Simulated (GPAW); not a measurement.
Two runs on CaC2 (I4/mmm).

```xyz
3
Lattice="-1.9343 1.9343 3.2021 1.9343 -1.9343 3.2021 1.9343 1.9343 -3.2021" Properties=species:S:1:pos:R:3 pbc="T T T"
Ca    0.0000    0.0000    0.0000
C     0.0000    0.0000    3.8290
C     0.0000    0.0000    2.5752
```

The cell and positions are those that the Materials Project relaxed with its own functionals (PBE, PBE+U or r2SCAN), kept fixed.

The first (GPAW, G0W0 on LDA, PAW, 4×4×4 mesh, 143 bands, screening to 120 eV, Godby-Needs plasmon pole) moved the gap on the mesh from 1.19 eV to 3.07 eV.

What gap does the second give (GPAW, one-shot HSE06 on LDA, PAW, 4×4×4 mesh, static)?

2.68 eV, that is −0.39 eV from the first. A hybrid holds a fixed share of exchange, and no screening is computed.

The 4×4×4 mesh is coarse for this cell, which bears on the long-range parts of exchange and screening.

Measured cost of this study's runs, whether or not they are used above (GPAW, CaC2, 3 atoms, cutoff 600 eV), all on 4 MPI ranks of Arm Neoverse V1, shared host:

| run | level | k-mesh | bands | screening cutoff | frequencies | wall time |
| --- | --- | --- | --- | --- | --- | --- |
| SCF | LDA | 8×8×8 | – | – | – | 14 s |
| states at fixed density | LDA | 4×4×4 | 317 | – | – | 31 s |
| G0W0 | LDA | 4×4×4 | 143 | 120 eV | plasmon pole | 71 s |
| hybrid levels | HSE06 on LDA | 4×4×4 | – | – | – | 4 s |

Each time is that of one step. Some steps read the files of earlier runs, which need not all be listed here.

[Paths, hosts, dates, memory and timing lines, banners, echoed tables and standing remarks are left out of the program output.]

[Logs are printed without paths, hosts, clocks, repeated set-up lines and the standing remarks that a program may print on its own settings, such as how far it seeks lower states.]

[Runs of the session that timed out or met a known fault of the program may be left out.]

[Hosts, paths, dates, database ids (printed as entryN), source tags and the programs' standing remarks are cut or masked in the printed files.]
